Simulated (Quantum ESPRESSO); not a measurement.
## How NaF (Fm-3m) screens a charge (Quantum ESPRESSO)

Aim: the relaxed cell of NaF (Fm-3m) and its electronic and static dielectric tensors, which screen a charged defect from its periodic copies.

Program: Quantum ESPRESSO 7.5. Level of theory: Quantum ESPRESSO plane-wave DFT, PBEsol, GBRV 1.5 PBEsol potentials. Results are calculated unless marked as measured.

## Step 1: The starting structure

Symmetry: Fm-3m, No. 225, cubic system. The conventional cell has a = 4.572 Å, b = 4.572 Å, c = 4.572 Å, α = 90.00°, β = 90.00°, γ = 90.00°. Na has 6 F at 2.29 Å nearest. F has 6 Na at 2.29 Å nearest. Farther neighbours and most contacts between anions are not listed.

## Step 2: Relaxing cell and atoms

Linear response needs a structure at rest, so cell and atoms are relaxed first, and a last SCF run takes the basis of the final cell.

File pw.in:

```
&CONTROL
  calculation = 'vc-relax'
  prefix = 'pwscf'
  outdir = './tmp'
  pseudo_dir = './pseudo'
  tprnfor = .true.
  tstress = .true.
  disk_io = 'low'
  nstep = 70
  forc_conv_thr = 0.00019
  etot_conv_thr = 0.0001
/
&SYSTEM
  ibrav = 0
  nat = 2
  ntyp = 2
  ecutwfc = 40
  ecutrho = 324
  nbnd = 12
  occupations = 'fixed'
/
&ELECTRONS
  conv_thr = 2d-09
  electron_maxstep = 100
  mixing_beta = 0.5
/
&IONS
  ion_dynamics = 'bfgs'
/
&CELL
  press_conv_thr = 0.3
/
ATOMIC_SPECIES
Na    22.9898 na_pbesol_v1.5.uspp.F.UPF
F     18.9984 f_pbesol_v1.4.uspp.F.UPF
CELL_PARAMETERS angstrom
   0.0000000000    2.2858943000    2.2858943000
   2.2858943000    0.0000000000    2.2858943000
   2.2858943000    2.2858943000    0.0000000000
ATOMIC_POSITIONS crystal
Na     0.0000000000    0.0000000000    0.0000000000
F      0.5000000000    0.5000000000    0.5000000000
K_POINTS automatic
10 10 10 0 0 0
```

On the command line:

```console
> OMP_NUM_THREADS=1 mpirun -n 4 pw.x -nk 4 -in pw.in > pw.out
```

The program printed:

```text
[shortened: banners, details of potentials and solvers, and blank lines are left out]
     Message from routine setup:
     using ibrav=0 with symmetry is DISCOURAGED, use correct ibrav instead
     K-points division:     npool     =       4
     G-vector sticks info
     bravais-lattice index     =            0
     lattice parameter (alat)  =       6.1090  a.u.
     unit-cell volume          =     161.2111 (a.u.)^3
     number of atoms/cell      =            2
     number of atomic types    =            2
     number of electrons       =        16.00
     number of Kohn-Sham states=           12
     kinetic-energy cutoff     =      40.0000  Ry
     charge density cutoff     =     324.0000  Ry
     scf convergence threshold =      2.0E-09
     mixing beta               =       0.5000
     number of iterations used =            8  plain     mixing
     energy convergence thresh.=      1.0E-04
     force convergence thresh. =      1.9E-04
     press convergence thresh. =      3.0E-01
     Exchange-correlation= SLA  PW   PSX  PSC
                           (   1   4  10   8   0   0   0)
     nstep                     =           70
     crystal axes: (cart. coord. in units of alat)
               a(1) = (   0.000000   0.707107   0.707107 )
               a(2) = (   0.707107   0.000000   0.707107 )
               a(3) = (   0.707107   0.707107   0.000000 )
     PseudoPot. # 1 for Na read from file:
     na_pbesol_v1.5.uspp.F.UPF
     Pseudo is Ultrasoft, Zval =  9.0
[...]
PseudoPot. # 2 for F  read from file:
     f_pbesol_v1.4.uspp.F.UPF
     Pseudo is Ultrasoft, Zval =  7.0
     atomic species   valence    mass     pseudopotential
     Na                9.00    22.98980     Na( 1.00)
     F                 7.00    18.99840     F ( 1.00)
     48 Sym. Ops., with inversion, found
     site n.     atom                  positions (alat units)
         1        Na     tau(   1) = (   0.0000000   0.0000000   0.0000000  )
         2        F      tau(   2) = (   0.7071068   0.7071068   0.7071068  )
     number of k points=    47
                       cart. coord. in units 2pi/alat
        k(    1) = (   0.0000000   0.0000000   0.0000000), wk =   0.0020000
        k(    2) = (   0.0707107   0.0707107  -0.0707107), wk =   0.0160000
[...]
Dense  grid:    16049 G-vectors     FFT dimensions: (  36,  36,  36)
     Smooth grid:     5577 G-vectors     FFT dimensions: (  25,  25,  25)
     starting charge      15.9936, renormalised to      16.0000
     Self-consistent Calculation
     iteration #  1     ecut=    40.00 Ry     beta= 0.50
     total energy              =    -143.85443389 Ry
     estimated scf accuracy    <       0.19449086 Ry
     iteration #  2     ecut=    40.00 Ry     beta= 0.50
[...]
total energy              =    -143.91454396 Ry
     estimated scf accuracy    <          2.6E-09 Ry
     iteration #  9     ecut=    40.00 Ry     beta= 0.50
[...]
k = 0.0000 0.0000 0.0000 (   701 PWs)   bands (ev):
   -45.6726 -18.1256 -17.7080 -17.7080 -17.7080   1.0018   1.0018   1.0018
     7.3702  20.1012  20.1012  20.1012
          k = 0.0707 0.0707-0.0707 (   685 PWs)   bands (ev):
   -45.6710 -18.2500 -17.7093 -17.7093 -17.5696   0.7888   0.9738   0.9738
     7.7415  18.7964  20.2729  20.2729
     [... the bands of further k-points are left out ...]
     highest occupied, lowest unoccupied level (ev):     1.0018    7.3702
!    total energy              =    -143.91454396 Ry
     estimated scf accuracy    <          1.4E-10 Ry
[...]
convergence has been achieved in   9 iterations
     Forces acting on atoms (cartesian axes, Ry/au):
     atom    1 type  1   force =    -0.00000000   -0.00000000    0.00000000
     atom    2 type  2   force =     0.00000000    0.00000000   -0.00000000
     Total force =     0.000000     Total SCF correction =     0.000000
          total   stress  (Ry/bohr**3)                   (kbar)     P=       23.37
   0.00015884   0.00000000  -0.00000000           23.37        0.00       -0.00
   0.00000000   0.00015884  -0.00000000            0.00       23.37       -0.00
[...]
number of scf cycles    =   1
     number of bfgs steps    =   0
     enthalpy           new  =    -143.9145439601 Ry
     new trust radius        =       0.0100841711 bohr
[...]
new unit-cell volume =    163.13933 a.u.^3 (    24.17476 Ang^3 )
[...]
CELL_PARAMETERS (angstrom)
  -0.000000000   2.294971854   2.294971854
   2.294971854  -0.000000000   2.294971854
[...]
ATOMIC_POSITIONS (crystal)
Na               0.0000000000        0.0000000000       -0.0000000000
F                0.5000000000        0.5000000000        0.5000000000
[...]
Self-consistent Calculation
[...]
k = 0.0000 0.0000 0.0000 (   701 PWs)   bands (ev):
[...]
k = 0.0701 0.0701-0.0701 (   685 PWs)   bands (ev):
[...]
[... the bands of further k-points are left out ...]
     highest occupied, lowest unoccupied level (ev):     0.8163    7.0522
!    total energy              =    -143.91497470 Ry
[...]
convergence has been achieved in   5 iterations
     Forces acting on atoms (cartesian axes, Ry/au):
[...]
Total force =     0.000000     Total SCF correction =     0.000000
          total   stress  (Ry/bohr**3)                   (kbar)     P=        8.01
[...]
number of scf cycles    =   3
     number of bfgs steps    =   2
     enthalpy           old  =    -143.9148013315 Ry
     enthalpy           new  =    -143.9149746962 Ry
     CASE: enthalpy          _new < enthalpy          _old
     new trust radius        =       0.0113459338 bohr
[...]
new unit-cell volume =    167.47567 a.u.^3 (    24.81733 Ang^3 )
[...]
CELL_PARAMETERS (angstrom)
[...]
ATOMIC_POSITIONS (crystal)
[...]
Self-consistent Calculation
[...]
k = 0.0000 0.0000 0.0000 (   701 PWs)   bands (ev):
[...]
k = 0.0698 0.0698-0.0698 (   685 PWs)   bands (ev):
[...]
[... the bands of further k-points are left out ...]
     highest occupied, lowest unoccupied level (ev):     0.7160    6.8803
!    total energy              =    -143.91503680 Ry
[...]
convergence has been achieved in   4 iterations
     Forces acting on atoms (cartesian axes, Ry/au):
[...]
Total force =     0.000000     Total SCF correction =     0.000000
          total   stress  (Ry/bohr**3)                   (kbar)     P=        0.01
[...]
bfgs converged in   5 scf cycles and   4 bfgs steps
[...]
End of BFGS Geometry Optimization
     Final enthalpy           =    -143.9150368020 Ry
[...]
new unit-cell volume =    167.57862 a.u.^3 (    24.83259 Ang^3 )
[...]
CELL_PARAMETERS (angstrom)
[...]
ATOMIC_POSITIONS (crystal)
[...]
Self-consistent Calculation
[...]
End of self-consistent calculation
          k = 0.0000 0.0000 0.0000 (   725 PWs)   bands (ev):
   -46.0632 -18.3433 -18.1034 -18.1034 -18.1034   0.7162   0.7162   0.7162
     6.8805  19.5486  19.5486  19.5486
          k = 0.0698 0.0698-0.0698 (   712 PWs)   bands (ev):
   -46.0619 -18.4951 -18.1046 -18.1046 -17.9389   0.5141   0.6903   0.6903
     7.2417  18.2563  19.7090  19.7090
     [... the bands of further k-points are left out ...]
     highest occupied, lowest unoccupied level (ev):     0.7162    6.8805
!    total energy              =    -143.91521650 Ry
[...]
The total energy is the sum of the following terms:
     one-electron contribution =     -86.58643704 Ry
     hartree contribution      =      49.92362997 Ry
     xc contribution           =     -23.45867063 Ry
     ewald contribution        =     -83.79373880 Ry
     convergence has been achieved in  10 iterations
     Forces acting on atoms (cartesian axes, Ry/au):
     atom    1 type  1   force =     0.00000000   -0.00000000    0.00000000
     atom    2 type  2   force =     0.00000000    0.00000000   -0.00000000
     Total force =     0.000000     Total SCF correction =     0.000000
          total   stress  (Ry/bohr**3)                   (kbar)     P=        1.92
   0.00001307  -0.00000000  -0.00000000            1.92       -0.00       -0.00
  -0.00000000   0.00001307  -0.00000000           -0.00        1.92       -0.00
[...]
JOB DONE.
```

The job ended after 8.4 s (4 MPI ranks of Arm Neoverse V1, shared host; peak memory 0.24 GiB; 33 s of CPU time).

The volume goes from 23.89 to 24.83 Å³, a change of 3.9 %.

## Step 3: Response to a field and to displacements

After an SCF run on the relaxed cell, ph.x solves the response to a uniform field (electronic tensor, Born charges) and to each displacement at the zone centre; dynmat.x imposes the sum rule and adds the polar modes' share, which gives the static tensor.

File pw.in:

```
&CONTROL
  calculation = 'scf'
  prefix = 'pwscf'
  outdir = './tmp'
  pseudo_dir = './pseudo'
  tprnfor = .true.
  disk_io = 'low'
/
&SYSTEM
  ibrav = 0
  nat = 2
  ntyp = 2
  ecutwfc = 40
  ecutrho = 324
  nbnd = 12
  occupations = 'fixed'
/
&ELECTRONS
  conv_thr = 2d-09
  electron_maxstep = 100
  mixing_beta = 0.5
/
ATOMIC_SPECIES
Na    22.9898 na_pbesol_v1.5.uspp.F.UPF
F     18.9984 f_pbesol_v1.4.uspp.F.UPF
CELL_PARAMETERS angstrom
   0.0000000000    2.3156024641    2.3156024641
   2.3156024641    0.0000000000    2.3156024641
   2.3156024641    2.3156024641    0.0000000000
ATOMIC_POSITIONS crystal
Na     0.0000000000    0.0000000000    0.0000000000
F      0.5000000000    0.5000000000    0.5000000000
K_POINTS automatic
8 8 8 0 0 0
```

File ph.in:

```
dielectric tensors
&INPUTPH
  prefix = 'pwscf'
  outdir = './tmp'
  tr2_ph = 1d-15
  epsil = .true.
  trans = .true.
  fildyn = 'dyn'
  alpha_mix(1) = 0.5
/
0.0 0.0 0.0
```

File dynmat.in:

```
&INPUT
  fildyn = 'dyn'
  asr = 'crystal'
  lperm = .true.
/
```

On the command line:

```console
> OMP_NUM_THREADS=1 mpirun -n 4 pw.x -nk 4 -in pw.in > pw.out
> OMP_NUM_THREADS=1 mpirun -n 4 ph.x -nk 4 -in ph.in > ph.out
> OMP_NUM_THREADS=1 dynmat.x -in dynmat.in > dynmat.out
```

The program printed:

```text
[shortened: banners, details of potentials and solvers, and blank lines are left out]
[banner, memory and clock lines left out]
     ./tmp/pwscf.save/
     IMPORTANT: XC functional enforced from input :
     Exchange-correlation= PBESOL
                           (   1   4  10   8   0   0   0)
     Any further DFT definition will be discarded
     Please, verify this is what you really want
     G-vector sticks info
     Number and degeneracy of irreps per q-point
       N         xq(1)         xq(2)         xq(3)   N irreps
       1   0.000000000   0.000000000   0.000000000       2
        3   3
     Calculation of q =    0.0000000   0.0000000   0.0000000
     dielectric tensors
     bravais-lattice index     =            0
     lattice parameter (alat)  =       6.1884  a.u.
     unit-cell volume          =     167.5786 (a.u.)^3
     number of atoms/cell      =            2
     number of atomic types    =            2
     kinetic-energy cut-off    =      40.0000  Ry
     charge density cut-off    =     324.0000  Ry
     convergence threshold     =      1.0E-15
     beta                      =       0.5000
     number of iterations used =            4
     Exchange-correlation= PBESOL
                           (   1   4  10   8   0   0   0)
     crystal axes: (cart. coord. in units of alat)
               a(1) = (  0.0000  0.7071  0.7071 )
               a(2) = (  0.7071  0.0000  0.7071 )
               a(3) = (  0.7071  0.7071  0.0000 )
     Atoms inside the unit cell:
     site n.  atom      mass           positions (alat units)
        1  Na     22.9898   tau(    1) = (    0.00000    0.00000    0.00000  )
        2  F      18.9984   tau(    2) = (    0.70711    0.70711    0.70711  )
     Computing dynamical matrix for
                    q = (   0.0000000   0.0000000   0.0000000 )
     49 Sym.Ops. (with q -> -q+G )
     G cutoff =  314.2976  (  16529 G-vectors)     FFT grid: ( 36, 36, 36)
     G cutoff =  155.2087  (   5769 G-vectors)  smooth grid: ( 25, 25, 25)
     number of k points=    29
                       cart. coord. in units 2pi/alat
        k(    1) = (   0.0000000   0.0000000   0.0000000), wk =   0.0039062
        k(    2) = (   0.0883883   0.0883883  -0.0883883), wk =   0.0312500
[...]
PseudoPot. # 1 for Na read from file:
     na_pbesol_v1.5.uspp.F.UPF
     Pseudo is Ultrasoft, Zval =  9.0
[...]
PseudoPot. # 2 for F  read from file:
     f_pbesol_v1.4.uspp.F.UPF
     Pseudo is Ultrasoft, Zval =  7.0
     Mode symmetry, O_h (m-3m)  point group:
     Electric field:
     Dielectric constant
     Born effective charges as d Force / d E
     Atomic displacements:
     There are    2 irreducible representations
     Representation     1      3 modes -  To be done
     Representation     2      3 modes -  To be done
     Alpha used in Ewald sum =   2.8000
     Electric Fields Calculation
      thresh= 1.000E-02 alpha_mix =  0.500 |ddv_scf|^2 =  2.370E-08
      thresh= 1.540E-05 alpha_mix =  0.500 |ddv_scf|^2 =  5.652E-09
      thresh= 7.518E-06 alpha_mix =  0.500 |ddv_scf|^2 =  9.984E-11
      thresh= 9.992E-07 alpha_mix =  0.500 |ddv_scf|^2 =  3.582E-13
      thresh= 5.985E-08 alpha_mix =  0.500 |ddv_scf|^2 =  1.724E-14
      thresh= 1.313E-08 alpha_mix =  0.500 |ddv_scf|^2 =  3.007E-16
     End of electric fields calculation
          Dielectric constant in cartesian axis
          (       1.893261592       0.000000000      -0.000000000 )
          (       0.000000000       1.893261592       0.000000000 )
          (      -0.000000000       0.000000000       1.893261592 )
          Effective charges (d Force / dE) in cartesian axis without acoustic sum rule applied (asr)
           atom    1  Na    Mean Z*:        1.01304
      Ex  (        1.01304       -0.00000       -0.00000 )
      Ey  (       -0.00000        1.01304        0.00000 )
      Ez  (        0.00000        0.00000        1.01304 )
           atom    2  F     Mean Z*:       -1.00649
      Ex  (       -1.00649        0.00000        0.00000 )
      Ey  (       -0.00000       -1.00649        0.00000 )
      Ez  (        0.00000        0.00000       -1.00649 )
          Effective charges Sum: Mean:        0.00654
              0.00654       -0.00000        0.00000
             -0.00000        0.00654        0.00000
[...]
Effective charges (d Force / dE) in cartesian axis with asr applied:
           atom    1  Na    Mean Z*:        1.00976
      E*x (        1.00976       -0.00000       -0.00000 )
      E*y (        0.00000        1.00976       -0.00000 )
      E*z (       -0.00000       -0.00000        1.00976 )
           atom    2  F     Mean Z*:       -1.00976
      E*x (       -1.00976        0.00000        0.00000 )
      E*y (       -0.00000       -1.00976        0.00000 )
      E*z (        0.00000        0.00000       -1.00976 )
     Representation #   1 modes #   1   2   3
     Self-consistent Calculation
[...]
Self-consistent Calculation
      thresh= 1.000E-02 alpha_mix =  0.500 |ddv_scf|^2 =  2.607E-06
      thresh= 1.615E-04 alpha_mix =  0.500 |ddv_scf|^2 =  3.776E-07
      thresh= 6.145E-05 alpha_mix =  0.500 |ddv_scf|^2 =  6.546E-10
      thresh= 2.558E-06 alpha_mix =  0.500 |ddv_scf|^2 =  2.188E-11
      thresh= 4.677E-07 alpha_mix =  0.500 |ddv_scf|^2 =  1.369E-12
      thresh= 1.170E-07 alpha_mix =  0.500 |ddv_scf|^2 =  2.421E-14
      thresh= 1.556E-08 alpha_mix =  0.500 |ddv_scf|^2 =  6.162E-17
     End of self-consistent calculation
     Convergence has been achieved
     Number of q in the star =    1
     List of q in the star:
          1   0.000000000   0.000000000   0.000000000
          Dielectric constant in cartesian axis
          (       1.893261592       0.000000000      -0.000000000 )
          (       0.000000000       1.893261592       0.000000000 )
          (      -0.000000000       0.000000000       1.893261592 )
          Effective charges (d Force / dE) in cartesian axis without acoustic sum rule applied (asr)
           atom    1  Na    Mean Z*:        1.01304
      Ex  (        1.01304       -0.00000       -0.00000 )
      Ey  (       -0.00000        1.01304        0.00000 )
      Ez  (        0.00000        0.00000        1.01304 )
           atom    2  F     Mean Z*:       -1.00649
      Ex  (       -1.00649        0.00000        0.00000 )
      Ey  (       -0.00000       -1.00649        0.00000 )
      Ez  (        0.00000        0.00000       -1.00649 )
          Effective charges Sum: Mean:        0.00654
              0.00654       -0.00000        0.00000
             -0.00000        0.00654        0.00000
[...]
Effective charges (d Force / dE) in cartesian axis with asr applied:
           atom    1  Na    Mean Z*:        1.00976
      E*x (        1.00976       -0.00000       -0.00000 )
      E*y (        0.00000        1.00976       -0.00000 )
      E*z (       -0.00000       -0.00000        1.00976 )
           atom    2  F     Mean Z*:       -1.00976
      E*x (       -1.00976        0.00000        0.00000 )
      E*y (       -0.00000       -1.00976        0.00000 )
      E*z (        0.00000        0.00000       -1.00976 )
     Diagonalizing the dynamical matrix
     q = (    0.000000000   0.000000000   0.000000000 )
 **************************************************************************
     freq (    1) =      -0.490174 [THz] =     -16.350458 [cm-1]
     freq (    2) =      -0.490174 [THz] =     -16.350458 [cm-1]
     freq (    3) =      -0.490174 [THz] =     -16.350458 [cm-1]
     freq (    4) =       7.437311 [THz] =     248.081994 [cm-1]
     freq (    5) =       7.437311 [THz] =     248.081994 [cm-1]
     freq (    6) =       7.437311 [THz] =     248.081994 [cm-1]
 **************************************************************************
     Mode symmetry, O_h (m-3m)  point group:
     freq (   1-   3) =        -16.4  [cm-1]   --> T_1u G_15  G_4- I
     freq (   4-   6) =        248.1  [cm-1]   --> T_1u G_15  G_4- I
     INITIALIZATION:
     DIELECTRIC CONSTANT AND EFFECTIVE CHARGES:
     DYNAMICAL MATRIX:
      Additional routines
```

The job ended after 22 s (4 MPI ranks; peak memory 0.26 GiB; 86 s of CPU time).

dynmat.x ends with

```
# mode   [cm-1]    [THz]      IR
    1     -0.00   -0.0000    0.0000
    2      0.00    0.0000    0.0000
    3      0.00    0.0000    0.0000
    4    247.95    7.4333    2.2614
    5    247.95    7.4333    2.2614
    6    247.95    7.4333    2.2614

Electronic dielectric permittivity tensor (relative, adimensional)
         1.893262    0.000000   -0.000000
         0.000000    1.893262    0.000000
        -0.000000    0.000000    1.893262

 ... with zone-center polar mode contributions
         5.052609    0.000000    0.000000
         0.000000    5.052609   -0.000000
         0.000000   -0.000000    5.052609
```

Electronic dielectric tensor:

```
1.89 0.00 0.00
0.00 1.89 0.00
0.00 0.00 1.89
```

Static dielectric tensor:

```
5.05 0.00 0.00
0.00 5.05 0.00
0.00 0.00 5.05
```

Optical modes at the zone centre without the long-range field (cm⁻¹): 248, 248, 248.

## Step 4: What came out

| Quantity | Value |
| --- | --- |
| electronic dielectric constant, mean | 1.89 |
| static dielectric constant, mean | 5.05 |
| lowest optical mode | 248 cm⁻¹ |
| highest optical mode without the long-range field | 248 cm⁻¹ |

**Reading.** The electrons alone screen by 1.89 on average and the ions raise this to 5.05, so the ions give 63 % of the static constant. All optical modes are real, so the cell is stable against zone-centre distortions; other wavevectors weren't tested. Before the sum rule the lowest modes stood at -16 cm⁻¹, a measure of the numerical error of soft modes. A semilocal functional tends to give too large an electronic constant, the mesh wasn't converged for it, and all is harmonic and at 0 K.

[Logs are printed without paths, hosts, clocks, repeated set-up lines and the standing remarks that a program may print on its own settings, such as how far it seeks lower states.]

[Hosts, paths, dates, database ids (printed as entryN), source tags and the programs' standing remarks are cut or masked in the printed files.]
